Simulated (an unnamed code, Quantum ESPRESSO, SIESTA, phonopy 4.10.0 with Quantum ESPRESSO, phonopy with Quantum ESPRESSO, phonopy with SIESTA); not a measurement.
## Rb: heat capacity C_V against temperature, fitted and tested on a withheld row

System: Rb, 1 Rb in the cell, space group Fm-3m. Cell as run: a = 4.804, b = 4.804, c = 4.804 Å, angles 60.0, 60.0, 60.0°, 1 atoms.

Method: DFT LDA, scalar-relativistic, plane waves, JTH PAW pseudopotentials (phonopy 4.10.0 with Quantum ESPRESSO 7.5). Settings shared by all rows: X LDA, P JTH PAW, cutoff 40 Ry, smearing width 0.00735 Ry, 4×4×4 k-mesh, own relaxed cell on, 2×2×2 supercell, displacement 0.02 Å, n displaced cells 1. These are harmonic frequencies at zero temperature: anharmonic shifts and linewidths and thermal expansion are left out. The structure comes from a database and need not be the phase that is stable at ambient conditions.

Harmonic thermodynamic functions per atom, summed by phonopy over a mesh off the zone centre; melting is ignored.

Results; the value marked ? is withheld:

| temperature (K) | heat capacity C_V (J/mol-atom/K) |
| --- | --- |
| 0 | 0.00 |
| 50 | 22.87 |
| 100 | 24.40 |
| 200 | ? |
| 300 | 24.88 |
| 400 | 24.91 |
| 500 | 24.92 |
| 600 | 24.93 |
| 700 | 24.93 |
| 800 | 24.94 |
| 900 | 24.94 |
| 1000 | 24.94 |

Choose a law, fit it, and give the withheld heat capacity C_V (temperature = 200 K).

**Law.** At high temperature the harmonic heat capacity approaches 3R as C_V = 3R (1 − Θ²/20T² + b/T⁴), a parabola in 1/T², with Θ the second-moment Debye temperature. Only rows above 0.85 × 3R are used. In symbols, C_V = c0 + c1 w + c2 w², w = 10⁴/T², with heat capacity C_V in J/mol-atom/K.

**Fit.** Least squares on 10 rows gives c0 = 24.9445, c1 = -0.55383 and c2 = 0.0088011.

| temperature (K) | w | computed | fit | computed − fit |
| --- | --- | --- | --- | --- |
| 50 | 4 | 22.87 | 22.870 | 0.000 |
| 100 | 1 | 24.40 | 24.399 | 0.001 |
| 300 | 0.11111 | 24.88 | 24.883 | -0.003 |
| 400 | 0.0625 | 24.91 | 24.910 | 0.000 |
| 500 | 0.04 | 24.92 | 24.922 | -0.002 |
| 600 | 0.027778 | 24.93 | 24.929 | 0.001 |
| 700 | 0.020408 | 24.93 | 24.933 | -0.003 |
| 800 | 0.015625 | 24.94 | 24.936 | 0.004 |
| 900 | 0.012346 | 24.94 | 24.938 | 0.002 |
| 1000 | 0.01 | 24.94 | 24.939 | 0.001 |

The intercept, 24.94, stands against 3R = 24.94 J/(mol K). From the linear term, Θ = √(−20 × 10⁴ c1 / c0) = 66.6 K.

**Prediction.** At temperature = 200 K, w = 0.25, so the law predicts 24.807 J/mol-atom/K. The computed value is 24.80 J/mol-atom/K, within one unit of its last digit of the prediction. The row lies between fitted rows, so this is an interpolation. The miss is of the size of the rounding of the printed values.

Run time: 1.7 min on 4 threads of Intel Xeon Platinum 8488C (Sapphire Rapids), shared host (Quantum ESPRESSO, forces on displaced supercells, LDA, Rb, 1 atom in the unit cell, k-mesh 4×4×4, supercell 2×2×2).

[Hosts, paths, dates, database ids (printed as entryN), source tags and the programs' standing remarks are cut or masked in the printed files.]
